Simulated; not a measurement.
# The self-interstitial Si_i (6-fold void) in SiO2 (P3_221) at charge +1

Aim: the structure, spin and electronic states of Si_i (6-fold void) in SiO2 (P3_221) with charge +1. The model is a cell of 72 host atoms with 1 Si put in.

Method: plane-wave PAW DFT, PBEsol, HSE06 and PBE0; relaxation and single points of a defect supercell at fixed charge in a uniform background.

**1. Starting point**

The cell holds 73 atoms: 25 Si and 48 O. Cell: a = 9.896 Å, b = 9.896 Å, c = 10.882 Å, α = 90.0°, β = 90.0°, γ = 120.0°. It derives from SiO2 (space group P3_221). Nearest the centre at fractional (0.463, 0.174, 0.405): Si73 at 0.00 Å, O9 at 2.18 Å, Si3 at 2.19 Å, O17 at 2.19 Å, O40 at 2.19 Å, O23 at 2.19 Å, O7 at 2.37 Å, O43 at 2.63 Å. The cell carries charge +1.

Structure file:

```xyz
73
Lattice="9.8965 0.0000 0.0000 -4.9482 8.5706 0.0000 0.0000 0.0000 10.8825" Properties=species:S:1:pos:R:3 pbc="T T T"
Si   -1.1635    2.0152    1.8137
Si    1.3106    2.2701    0.0000
Si    2.3270    0.0000    3.6275
O    -1.0939    3.1405    2.9817
O     0.7926    3.6624    4.7954
O     0.3013    1.7677    1.1679
O     1.3802    1.1448    4.2733
O     2.7754    2.5176    0.6458
O     3.2668    0.6229    2.4595
Si   -1.1635    2.0152    7.2550
Si    1.3106    2.2701    5.4412
Si    2.3270    0.0000    9.0687
O    -1.0939    3.1405    8.4229
O     0.7926    3.6624   10.2367
O     0.3013    1.7677    6.6092
O     1.3802    1.1448    9.7145
O     2.7754    2.5176    6.0870
O     3.2668    0.6229    7.9008
Si   -3.6376    6.3005    1.8137
Si   -1.1635    6.5554    0.0000
Si   -0.1471    4.2853    3.6275
O    -3.5680    7.4258    2.9817
O    -1.6815    7.9477    4.7954
O    -2.1728    6.0530    1.1679
O    -1.0939    5.4301    4.2733
O     0.3013    6.8029    0.6458
O     0.7926    4.9082    2.4595
Si   -3.6376    6.3005    7.2550
Si   -1.1635    6.5554    5.4412
Si   -0.1471    4.2853    9.0687
O    -3.5680    7.4258    8.4229
O    -1.6815    7.9477   10.2367
O    -2.1728    6.0530    6.6092
O    -1.0939    5.4301    9.7145
O     0.3013    6.8029    6.0870
O     0.7926    4.9082    7.9008
Si    3.7848    2.0152    1.8137
Si    6.2589    2.2701    0.0000
Si    7.2752    0.0000    3.6275
O     3.8543    3.1405    2.9817
O     5.7409    3.6624    4.7954
O     5.2495    1.7677    1.1679
O     6.3284    1.1448    4.2733
O     7.7236    2.5176    0.6458
O     8.2150    0.6229    2.4595
Si    3.7848    2.0152    7.2550
Si    6.2589    2.2701    5.4412
Si    7.2752    0.0000    9.0687
O     3.8543    3.1405    8.4229
O     5.7409    3.6624   10.2367
O     5.2495    1.7677    6.6092
O     6.3284    1.1448    9.7145
O     7.7236    2.5176    6.0870
O     8.2150    0.6229    7.9008
Si    1.3106    6.3005    1.8137
Si    3.7848    6.5554    0.0000
Si    4.8011    4.2853    3.6275
O     1.3802    7.4258    2.9817
O     3.2668    7.9477    4.7954
O     2.7754    6.0530    1.1679
O     3.8543    5.4301    4.2733
O     5.2495    6.8029    0.6458
O     5.7409    4.9082    2.4595
Si    1.3106    6.3005    7.2550
Si    3.7848    6.5554    5.4412
Si    4.8011    4.2853    9.0687
O     1.3802    7.4258    8.4229
O     3.2668    7.9477   10.2367
O     2.7754    6.0530    6.6092
O     3.8543    5.4301    9.7145
O     5.2495    6.8029    6.0870
O     5.7409    4.9082    7.9008
Si    3.7237    1.4855    4.4089
```

Known beforehand: the electronic dielectric constant, (2.49, 2.49, 2.52), and the static one, (4.63, 4.63, 4.85), from a response run on this crystal (DFPT, PBEsol) at that run's own cell.

The cell's shortest repeat is 9.9 Å.

The total moment is held at 1 μB.

**2. Relaxing the atoms, PBEsol**

Each atom starts 0.05 Å or so off its site in a random direction. Forces are taken at one point at (¼, ¼, ¼). The cell holds 1 electron fewer than the neutral one, with a uniform background that keeps it neutral on the whole. The electron count is odd, so at least one spin is unpaired; this run locks the moment at 1 μB.

Contents of qp1_M1.relax/input.yaml:

```yaml
crystal:
  lattice:
    - [4.94823701, 0.0, 0.0]
    - [-2.4741185, 4.28529895, 0.0]
    - [0.0, 0.0, 5.44124108]
  atoms:
    - { symbol: Si, position: [0.0, 0.470263, 0.333333] }
    - { symbol: Si, position: [0.529737, 0.529737, 0.0] }
    - { symbol: Si, position: [0.470263, 0.0, 0.666667] }
    - { symbol: O, position: [0.145358, 0.732865, 0.547981] }
    - { symbol: O, position: [0.587508, 0.854642, 0.881314] }
    - { symbol: O, position: [0.267135, 0.412492, 0.214648] }
    - { symbol: O, position: [0.412492, 0.267135, 0.785352] }
    - { symbol: O, position: [0.854642, 0.587508, 0.118686] }
    - { symbol: O, position: [0.732865, 0.145358, 0.452019] }
  supercell: [2, 2, 2]
  defects:
    - { interstitial: { symbol: Si, position: [0.462931, 0.173328, 0.405135] } }
total_charge: 1
basis:
  ecutwfc: 420
  xc_grid: 2
hamiltonian:
  xc: pbesol
  pseudopotentials: { kind: paw, paw: { folder: soft_1 }, xc_functional: pbe }
kpoints:
  mp_grid: { grid: [1, 1, 1], shift: [0.25, 0.25, 0.25] }
magnetization:
  spin_polarized: true
  initial_magnetization: 1
  spin_locking: { lock_magnetization: hard }
scf:
  occupations: { method: fixed }
  max_iter: 100
output:
  forces: true
  charged_corrections:
    epsilon: [2.49, 2.49, 2.52]
    static_epsilon: [4.63, 4.63, 4.85]
    defect_position: [0.463281, 0.173531, 0.405135]
relax:
  f_tol: 0.02
  max_steps: 60
  random_displacement: { amplitude: 0.05, seed: 8656 }
checkpoint:
  write: "../qp1_M1.relax.run"
  compress: false
  write_wavefunctions: true
  write_every: 100000
```

Run with:

```console
> dft run input.yaml --threads 8 --pin off --max-ram 18841MiB --backend cpu --events-out ev --progress --plain --runs-dir out
```

Numbers of over 12 decimals in the logs are rounded to 6 here.

Log:

```text
[... repeated set-up lines and file paths are left out, and long positions are rounded to six places ...]
Engine: dft, aarch64-unknown-linux-gnu
Pseudopotentials: kind: paw
Pseudopotential: Si, paw, valence charge 4, recommended cutoff 420 eV (normal), soft_1/Si.paw
Pseudopotential: O, paw, valence charge 6, recommended cutoff 420 eV (normal), soft_1/O.paw
Functional definition: PBEsol
  exchange = pbesol_x
  correlation = pbesol_c
Crystal: 73 atoms, lattice volume = 923.038 Å³
Basis set: ecut = 420 eV, 18049 PW (Γ), exchange–correlation on 144×144×150 points (8 copies of the dense FFT grid, shifted against one another)
Bands: 267, of which v1, the nominal top of the filled ones, is band 194 counted from 1 (193 counted from 0)
Symmetry: 1 space group operations
k-points: 1
Non-local potential: Si, projectors of the file, l = 0: 2, l = 1: 2, l = 2: 1
Non-local potential: O, projectors of the file, l = 0: 2, l = 1: 2, l = 2: 1
PAW form: soft (Blöchl's): semilocal exchange-correlation on the pseudo side does not see the compensation charge
PAW frozen core: Si, regenerated for the run's functional, and the local potential with it (the file was generated under x = pbe(κ = 0.804, μ = 0.219515), c = pbe(β = 0.066725))
PAW frozen core: O, regenerated for the run's functional, and the local potential with it (the file was generated under x = pbe(κ = 0.804, μ = 0.219515), c = pbe(β = 0.066725))
PAW one-centre angular grid: Si, 110 points (default); XC on 64 Gauss nodes
PAW one-centre angular grid: O, 110 points (default); XC on 64 Gauss nodes
Initial density: superposition of atomic densities (chi_scale 0.1, normalization cell, long waves kept (reshape's long-wave potential 0.33 eV rms))
Starting moments: Σ|m| = 1 μB on 73 of 73 sites
Initial wavefunctions: pseudopotential atomic-orbital guess
Functional: x = pbesol(κ = 0.804, μ = 0.123457), c = pbesol(β = 0.046)
SCF iter   1: F=—  HF=-42573.590675 eV  |F-HF|=—  |Δ(HF+E_count)|=         —  Δρ=6.35e-2 (↑6.32e-2 ↓6.35e-2)  dr2=1.34e2  dr2_m=1.50e-1  M=1.000 μB ∫|m|=1.037 μB  β_m=0.30  ethr=3.10e-3  ⟨swp⟩=5.0  Hψ=1748  notcnv=0  defer=142
preconditioner: auto → Resta (q_TF=auto, 2.360 Å⁻¹)  ε∞=3.2  [insulator: Δε(μ)=1.404 eV  Ē_g=14.075 eV  n_scr=212 (ndim 8)  ℏωp=20.8 eV  f_vac=0.005  ε∞_Penn≈3.2]
spin=Collinear: Resta preconditioning applied to the charge; magnetization (m = ρ↑ − ρ↓) channel mixes plain (no charge-response kernel on spin).
SCF iter   2: F=—  HF=-42543.124169 eV  |F-HF|=—  |Δ(HF+E_count)|=    3.05e1  Δρ=2.97e-2 (↑2.97e-2 ↓2.97e-2)  dr2=3.11e1  dr2_m=7.87e-2  M=1.000 μB ∫|m|=1.034 μB  β_m=0.42  ethr=3.10e-3  ⟨swp⟩=3.0  Hψ=949  notcnv=0  defer=143
SCF iter   3: F=—  HF=-42535.804453 eV  |F-HF|=—  |Δ(HF+E_count)|=    7.32e0  Δρ=1.26e-2 (↑1.26e-2 ↓1.24e-2)  dr2=3.06e0  dr2_m=1.46e-2  M=1.000 μB ∫|m|=1.058 μB  β_m=0.68  ethr=3.10e-3  ⟨swp⟩=3.0  Hψ=847  notcnv=0  defer=143
SCF iter   4: F=—  HF=-42535.588930 eV  |F-HF|=—  |Δ(HF+E_count)|=   2.16e-1  Δρ=1.52e-3 (↑1.52e-3 ↓1.46e-3)  dr2=8.75e-2  dr2_m=1.75e-4  M=1.000 μB ∫|m|=1.063 μB  β_m=0.73  ethr=7.92e-4  ⟨swp⟩=4.0  Hψ=871  notcnv=0  defer=143
SCF iter   5: F=—  HF=-42535.632671 eV  |F-HF|=—  |Δ(HF+E_count)|=   4.37e-2  Δρ=8.26e-4 (↑7.69e-4 ↓8.26e-4)  dr2=2.02e-2  dr2_m=4.33e-5  M=1.000 μB ∫|m|=1.062 μB  β_m=0.74  ethr=2.26e-5  ⟨swp⟩=3.0  Hψ=867  notcnv=0  defer=143
SCF iter   6: F=—  HF=-42535.646375 eV  |F-HF|=—  |Δ(HF+E_count)|=   1.37e-2  Δρ=3.06e-4 (↑3.06e-4 ↓3.01e-4)  dr2=2.66e-3  dr2_m=5.08e-6  M=1.000 μB ∫|m|=1.061 μB  β_m=0.79  ethr=5.22e-6  ⟨swp⟩=3.0  Hψ=793  notcnv=0  defer=143
SCF iter   7: F=—  HF=-42535.648516 eV  |F-HF|=—  |Δ(HF+E_count)|=   2.14e-3  Δρ=8.26e-5 (↑8.17e-5 ↓8.26e-5)  dr2=2.04e-4  dr2_m=2.63e-7  M=1.000 μB ∫|m|=1.060 μB  β_m=0.79  ethr=6.86e-7  ⟨swp⟩=2.0  Hψ=858  notcnv=0  defer=143
SCF iter   8: F=—  HF=-42535.648754 eV  |F-HF|=—  |Δ(HF+E_count)|=   2.38e-4  Δρ=4.35e-5 (↑4.35e-5 ↓4.30e-5)  dr2=5.12e-5  dr2_m=1.07e-7  M=1.000 μB ∫|m|=1.060 μB  β_m=0.74  ethr=5.28e-8  ⟨swp⟩=2.0  Hψ=784  notcnv=0  defer=143
SCF iter   9: F=-42535.648794 eV  HF=-42535.648788 eV  |F-HF|=5.99e-6  |Δ(HF+E_count)|=   3.38e-5  Δρ=9.03e-6 (↑9.03e-6 ↓8.96e-6)  dr2=2.79e-6  dr2_m=8.88e-9  M=1.000 μB ∫|m|=1.060 μB  ethr=2.58e-9  ⟨swp⟩=3.0  Hψ=1900  notcnv=0
SCF 1 converged in 9 iterations: F = -42535.648794 eV  dr2 = 2.79e-6
  greatest PAW one-centre occupation: 0.867 electrons in one spin orbital (limit 2), on the O atom at site 6 (counted from 0), in its partial waves of l = 0
relax step   1: F+E_penalty+E_count = -42535.64879355 eV  Δ(F+E_penalty+E_count) = +0.000e0 eV  max|allowed force component| = 5.011e0 eV/Å  Δτ_max = 0.0000 Å  (9 SCF iters, dr2 threshold 1.00e-5 eV, accepted)
[... the SCF cycles and remarks between the steps are left out from here to the last step ...]
relax step   2: F+E_penalty+E_count = -42538.52908528 eV  Δ(F+E_penalty+E_count) = -2.880e0 eV  max|allowed force component| = 3.108e0 eV/Å  Δτ_max = 0.1198 Å  (6 SCF iters, dr2 threshold 1.00e-4 eV, accepted)
relax step   3: F+E_penalty+E_count = -42540.23481047 eV  Δ(F+E_penalty+E_count) = -1.706e0 eV  max|allowed force component| = 1.406e0 eV/Å  Δτ_max = 0.2000 Å  (7 SCF iters, dr2 threshold 1.00e-4 eV, accepted)
relax step   4: F+E_penalty+E_count = -42540.70392866 eV  Δ(F+E_penalty+E_count) = -4.691e-1 eV  max|allowed force component| = 7.237e-1 eV/Å  Δτ_max = 0.2000 Å  (6 SCF iters, dr2 threshold 1.00e-4 eV, accepted)
relax step   5: F+E_penalty+E_count = -42540.52872532 eV  Δ(F+E_penalty+E_count) = +1.752e-1 eV  max|allowed force component| = 1.603e0 eV/Å  Δτ_max = 0.2000 Å  (7 SCF iters, dr2 threshold 1.00e-4 eV, rejected (line search))
relax step   6: F+E_penalty+E_count = -42540.85624770 eV  Δ(F+E_penalty+E_count) = -1.523e-1 eV  max|allowed force component| = 1.589e-1 eV/Å  Δτ_max = 0.0870 Å  (10 SCF iters, accepted)
relax step   7: F+E_penalty+E_count = -42540.86564605 eV  Δ(F+E_penalty+E_count) = -9.398e-3 eV  max|allowed force component| = 2.054e-1 eV/Å  Δτ_max = 0.1000 Å  (8 SCF iters, dr2 threshold 1.58e-6 eV, accepted)
relax step   8: F+E_penalty+E_count = -42540.88639709 eV  Δ(F+E_penalty+E_count) = -2.075e-2 eV  max|allowed force component| = 1.198e-1 eV/Å  Δτ_max = 0.0352 Å  (7 SCF iters, dr2 threshold 2.64e-6 eV, accepted)
relax step   9: F+E_penalty+E_count = -42540.90199836 eV  Δ(F+E_penalty+E_count) = -1.560e-2 eV  max|allowed force component| = 8.104e-2 eV/Å  Δτ_max = 0.0672 Å  (7 SCF iters, dr2 threshold 4.88e-6 eV, accepted)
relax step  10: F+E_penalty+E_count = -42540.90766720 eV  Δ(F+E_penalty+E_count) = -5.669e-3 eV  max|allowed force component| = 5.598e-2 eV/Å  Δτ_max = 0.0428 Å  (7 SCF iters, dr2 threshold 2.23e-6 eV, accepted)
relax step  11: F+E_penalty+E_count = -42540.90905733 eV  Δ(F+E_penalty+E_count) = -1.390e-3 eV  max|allowed force component| = 2.578e-2 eV/Å  Δτ_max = 0.0309 Å  (7 SCF iters, dr2 threshold 1.43e-6 eV, accepted)
relax step  12: F+E_penalty+E_count = -42540.90951551 eV  Δ(F+E_penalty+E_count) = -4.582e-4 eV  max|allowed force component| = 2.034e-2 eV/Å  Δτ_max = 0.0104 Å  (7 SCF iters, accepted)
relax step  13: F+E_penalty+E_count = -42540.90948633 eV  Δ(F+E_penalty+E_count) = +2.918e-5 eV  max|allowed force component| = 4.466e-2 eV/Å  Δτ_max = 0.0260 Å  (8 SCF iters, rejected (line search))
SCF iter   1: F=—  HF=-42540.911428 eV  |F-HF|=—  |Δ(HF+E_count)|=         —  Δρ=2.53e-4 (↑2.53e-4 ↓2.47e-4)  dr2=1.67e-3  dr2_m=1.37e-5  M=1.000 μB ∫|m|=1.091 μB  β_m=0.30  ethr=4.11e-6  ⟨swp⟩=5.0  Hψ=1061  notcnv=0  defer=143
SCF iter   2: F=—  HF=-42540.911112 eV  |F-HF|=—  |Δ(HF+E_count)|=   3.16e-4  Δρ=1.83e-4 (↑1.83e-4 ↓1.79e-4)  dr2=8.94e-4  dr2_m=7.31e-6  M=1.000 μB ∫|m|=1.091 μB  β_m=0.65  ethr=4.32e-7  ⟨swp⟩=2.5  Hψ=704  notcnv=0  defer=143
SCF iter   3: F=—  HF=-42540.910827 eV  |F-HF|=—  |Δ(HF+E_count)|=   2.85e-4  Δρ=5.55e-5 (↑5.55e-5 ↓5.10e-5)  dr2=6.83e-5  dr2_m=2.24e-7  M=1.000 μB ∫|m|=1.091 μB  β_m=0.57  ethr=2.31e-7  ⟨swp⟩=2.0  Hψ=767  notcnv=0  defer=138
SCF iter   4: F=—  HF=-42540.909822 eV  |F-HF|=—  |Δ(HF+E_count)|=   1.01e-3  Δρ=2.03e-5 (↑2.03e-5 ↓1.97e-5)  dr2=7.17e-6  dr2_m=1.02e-7  M=1.000 μB ∫|m|=1.091 μB  β_m=0.78  ethr=1.76e-8  ⟨swp⟩=2.0  Hψ=674  notcnv=0  defer=135
SCF iter   5: F=—  HF=-42540.909822 eV  |F-HF|=—  |Δ(HF+E_count)|=   3.48e-7  Δρ=6.08e-6 (↑6.08e-6 ↓6.06e-6)  dr2=1.16e-6  dr2_m=3.61e-9  M=1.000 μB ∫|m|=1.091 μB  β_m=0.78  ethr=1.85e-9  ⟨swp⟩=2.0  Hψ=767  notcnv=0  defer=135
SCF iter   6: F=—  HF=-42540.909822 eV  |F-HF|=—  |Δ(HF+E_count)|=   1.65e-7  Δρ=2.18e-6 (↑2.18e-6 ↓2.05e-6)  dr2=1.38e-7  dr2_m=5.26e-10  M=1.000 μB ∫|m|=1.091 μB  β_m=0.80  ethr=2.99e-10  ⟨swp⟩=2.0  Hψ=689  notcnv=0  defer=135
SCF iter   7: F=-42540.909822 eV  HF=-42540.909822 eV  |F-HF|=6.39e-9  |Δ(HF+E_count)|=   2.85e-9  Δρ=1.01e-6 (↑1.01e-6 ↓9.59e-7)  dr2=2.78e-8  dr2_m=1.30e-10  M=1.000 μB ∫|m|=1.091 μB  ethr=2.58e-11  ⟨swp⟩=4.0  Hψ=1561  notcnv=0
SCF 14 converged in 7 iterations: F = -42540.909822 eV  dr2 = 2.78e-8
relax step  14: F+E_penalty+E_count = -42540.90982178 eV  Δ(F+E_penalty+E_count) = -3.063e-4 eV  max|allowed force component| = 8.836e-3 eV/Å  Δτ_max = 0.0126 Å  (7 SCF iters, accepted)
NSCF: frozen V_eff on 1 k-points
the band table was solved once a step of the walk had ended and its energy, with any forces and stress, was formed, with the checks that follow a solve (2875 applications of the Hamiltonian). They found nothing against the state; [...]
SCF converged after 7 iterations
Stability checked in part: among states of this total moment the steps that led to this state did not find it unstable. No probe was made; neither looks for a lower state of another moment (fixed_total_moment; see scf.lower_state_search)
Magnetization: 1.0000 μB (194.0000 up, 193.0000 down)
Absolute magnetization: 1.0953 μB (∫|ρ↑−ρ↓|, with the PAW one-centre terms)
Spin contamination: 0.0051 ħ² per cell (⟨S²⟩ above its minimum at these occupations)
Per-site moments (μB) at R_I (Å): [(8.757590866259628e-6, 0.666790), (2.6335294395173974e-5, 0.665260), (0.00467706, 0.671669), [... 70 left out ...]
Free energy (F): -42540.909822 eV
Harris-Foulkes:  -42540.909822 eV  (|F-HF|=6.39e-9)
Internal energy: -42540.909822 eV  (E = F + TS)
E sigma→0 (E₀):  -42540.909822 eV
Fermi energy:    5.858239 (↑ 5.858239, ↓ 3.724035) eV
--- Per-component energies (eV) ---
  E_band       = -1650.683215
  E_kinetic    = 9320.893535
  E_local      = -23306.478150  (includes V_loc(G=0)·N_el)
  E_nonlocal   = 3079.988906
  E_hartree    = 8504.900005
  E_xc         = -4808.421923
  E_vxc        = -5571.787524  (∫ρ·V_xc dr)
  E_paw        = -20028.828942  (= ΣΔE_a)
  E_vpaw       = -2183.136170  (= ΣTr[D̂ρ^β])
  E_aug_tail   = 0.039970  (compensation charges beyond the density's cutoff)
  E_ewald      = -15305.486061
  E_core_change = 2.482837  (= ΣΔE_core)
  E_smearing   = -0.000000  (= −TS)
  E_closure    = -0.000000  (closes the sum)
  E_deformation_potential = 11.939890  (in the stress; not in F)
  Σ components = -42540.909822   (vs F -42540.909822, Δ=0.00e0)
--- Forces (eV/Å), atoms counted from 1 ---
  atom   1  Si     0.00520527    -0.00000375    -0.00353663
  atom   2  Si     0.00019840     0.00027633     0.00083826
  atom   3  Si     0.00053892     0.00433728     0.00180330
  [... 3 atoms left out ...]
  atom   7  O      0.00592465    -0.00883582    -0.00708303
  [... 1 atom left out ...]
  atom   9  O     -0.00295800    -0.00474446     0.00667688
  [... 7 atoms left out ...]
  atom  17  O      0.00571840    -0.00080187     0.00528835
  [... 5 atoms left out ...]
  atom  23  O     -0.00717586     0.00450298    -0.00265605
  [... 13 atoms left out ...]
  atom  37  Si     0.00080778     0.00602320     0.00100620
  [... 2 atoms left out ...]
  atom  40  O      0.00141834    -0.00317489    -0.00128530
  [... 2 atoms left out ...]
  atom  43  O     -0.00410402    -0.00187838     0.00167228
  [... 7 atoms left out ...]
  atom  51  O      0.00074223    -0.00237049    -0.00196096
  [... 21 atoms left out ...]
  atom  73  Si    -0.00445308     0.00196134    -0.00321423
  max |Σ_I F_I| component: 4.19e-5 eV/Å
--- Charged-cell corrections in eV (Makov–Payne, q = +1.000 e, ε = [4.630, 4.630, 4.850]) ---
  F (periodic)     = -42540.909822  (uncorrected; the corrections below are reported, never added to it)
  E_corr1          = +0.446651  (monopole, q²α_M/2ε̄L, of the cell on which ε is isotropic)
  F Makov-Payne    = -42540.463170  (F + E_corr1; no measured alignment; for a localised charge, not one spread in a band: unchecked)
  no potential alignment in this run, which stands beside a crystal: run the host's input off dft write-host-input, and read the two finished runs by dft place-levels (neither reads a slab, a wire or a sheet, whose cell leaves a vacuum)
--- Band table (eV) ---
  k-point 0 ↑: bands = ["-17.1346", "-16.9145", "-16.5327", "-16.3698", [... 259 left out ...] "14.1336", "14.1840", "14.2081", "14.2481"]
  k-point 0 ↓: bands = ["-17.1047", "-16.8987", "-16.5155", "-16.3622", [... 259 left out ...] "14.1534", "14.2171", "14.2244", "14.2609"]
--- Relaxed structure (14 steps of the walk, 12 accepted, 0 SCFs on fresh bases) ---
  F+E_penalty+E_count = -42540.90982178 eV   max|allowed force component| = 8.836e-3 eV/Å
  atoms:
    - { symbol: Si, position: [-0.004401, 0.231250, 0.160004] }
    - { symbol: Si, position: [0.269680, 0.279009, -0.006062] }
    - { symbol: Si, position: [0.217737, -0.011182, 0.329967] }
    [... 3 atoms left out ...]
    - { symbol: O, position: [0.179107, 0.111474, 0.402597] }
    [... 1 atom left out ...]
    - { symbol: O, position: [0.333414, 0.065141, 0.207404] }
    [... 7 atoms left out ...]
    - { symbol: O, position: [0.431042, 0.270047, 0.546192] }
    [... 5 atoms left out ...]
    - { symbol: O, position: [0.259108, 0.891306, 0.428821] }
    [... 13 atoms left out ...]
    - { symbol: Si, position: [0.483422, 0.224068, 0.157393] }
    [... 2 atoms left out ...]
    - { symbol: O, position: [0.567696, 0.338380, 0.286630] }
    [... 2 atoms left out ...]
    - { symbol: O, position: [0.740156, 0.132545, 0.402998] }
    [... 7 atoms left out ...]
    - { symbol: O, position: [0.665058, 0.230689, 0.625578] }
    [... 21 atoms left out ...]
    - { symbol: Si, position: [0.499827, 0.182680, 0.416434] }
```

Elapsed: 2.7 min, on 8 threads of Arm Neoverse V2, shared host; peak memory 2.7 GiB.

Relaxation path:

| step | energy less that of the first step (eV) | largest force component (eV/Å) |
| --- | --- | --- |
| 1 | 0.0000 | 5.0106 |
| 2 | -2.8803 | 3.1080 |
| 3 | -4.5860 | 1.4064 |
| 4 | -5.0551 | 0.7238 |
| 5 | -4.8799 | 1.6028 |
| 6 | -5.2075 | 0.1589 |
| 7 | -5.2169 | 0.2054 |
| 8 | -5.2376 | 0.1198 |
| 9 | -5.2532 | 0.0810 |
| 10 | -5.2589 | 0.0560 |
| 11 | -5.2603 | 0.0258 |
| 12 | -5.2607 | 0.0203 |
| 13 | -5.2607 | 0.0447 |
| 14 | -5.2610 | 0.0088 |

Relaxation steps 5, 13 were tried and not accepted.

The atoms that moved most (Å, from the sites as typed, ahead of the random displacement, the mean shift of all atoms taken out):

| atom | dx | dy | dz | length |
| --- | --- | --- | --- | --- |
| O23 | -0.161 | -0.311 | -0.127 | 0.372 |
| O43 | 0.344 | -0.011 | 0.115 | 0.363 |
| O9 | -0.286 | -0.067 | -0.200 | 0.356 |
| Si73 | 0.322 | 0.078 | 0.125 | 0.354 |
| O51 | 0.194 | 0.208 | 0.201 | 0.348 |
| O40 | 0.093 | -0.242 | 0.140 | 0.295 |
| O17 | 0.157 | -0.205 | -0.141 | 0.294 |
| O25 | 0.011 | -0.255 | 0.143 | 0.293 |

The largest force component ends at 0.0088 eV/Å, within the tolerance of 0.02 eV/Å. The energy fell by 5.26 eV, counted from the randomly displaced start.

Neighbours of Si73 at the end:

| atom | distance (Å) |
| --- | --- |
| O40 | 1.946 |
| O17 | 1.948 |
| Si47 | 2.633 |
| Si3 | 2.646 |
| O43 | 2.665 |
| O23 | 2.672 |
| O51 | 2.702 |
| O9 | 2.706 |

(Continued in part 2 of 3.)

[Logs are printed without paths, hosts, clocks, repeated set-up lines and the standing remarks that a program may print on its own settings, such as how far it seeks lower states.]

[Hosts, paths, dates, database ids (printed as entryN), source tags and the programs' standing remarks are cut or masked in the printed files.]

[A defect's name tells the site on which it was built; relaxed atoms can leave that site.]

[For some hosts the program warned that the k-mesh of the response run may be too coarse for force constants and the static dielectric constant; such warnings are not shown here.]
